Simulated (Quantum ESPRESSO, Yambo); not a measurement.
Two runs on InP (F-43m).

```xyz
2
Lattice="0.0000 2.9343 2.9343 2.9343 0.0000 2.9343 2.9343 2.9343 0.0000" Properties=species:S:1:pos:R:3 pbc="T T T"
In    0.0000    0.0000    0.0000
P     1.4672    1.4672    1.4672
```

The cell and positions come from the Crystallography Open Database and are kept as given unless a step says otherwise.

The first (Yambo, G0W0 on PBE, norm-conserving files, 4×4×4 mesh, 127 bands, screening to 197.3 eV, Godby-Needs plasmon pole) moved the gap on the mesh from 0.69 eV to 1.37 eV.

Q: What gap does the second give (Yambo, evGW on PBE, norm-conserving files, 4×4×4 mesh, 127 bands, screening to 197.3 eV, Godby-Needs plasmon pole, carried to self-consistency)?

1.55 eV, that is +0.17 eV from the first. Updating W too weakens the screening and widens the gap further.

The 4×4×4 mesh is coarse for this cell, which bears on the long-range parts of exchange and screening.

The many-body steps are scalar-relativistic: spin-orbit coupling is not in them.

Wall times in the study that this comes from, which may hold more runs than are used here (PBE, InP, 2 atoms, cutoff 80 Ry), all on 4 MPI ranks of Arm Neoverse V1, shared host:

| program | run | k-mesh | bands | runs | wall time |
| --- | --- | --- | --- | --- | --- |
| Quantum ESPRESSO's pw.x | SCF | 6×6×6 | – | 1 | 5.9 s |
| Quantum ESPRESSO's pw.x | states at fixed density | 4×4×4 | 127 | 1 | 9.6 s |

Each time is that of one step. Some steps read the files of earlier runs, which need not all be listed here.

[Paths, hosts, dates, memory and timing lines, banners, echoed tables and standing remarks are left out of the program output.]

[Logs are printed without paths, hosts, clocks, repeated set-up lines and the standing remarks that a program may print on its own settings, such as how far it seeks lower states.]

[Runs of the session that timed out or met a known fault of the program may be left out.]

[Hosts, paths, dates, database ids (printed as entryN), source tags and the programs' standing remarks are cut or masked in the printed files.]

[This study's Quantum ESPRESSO runs used version 7.5.]
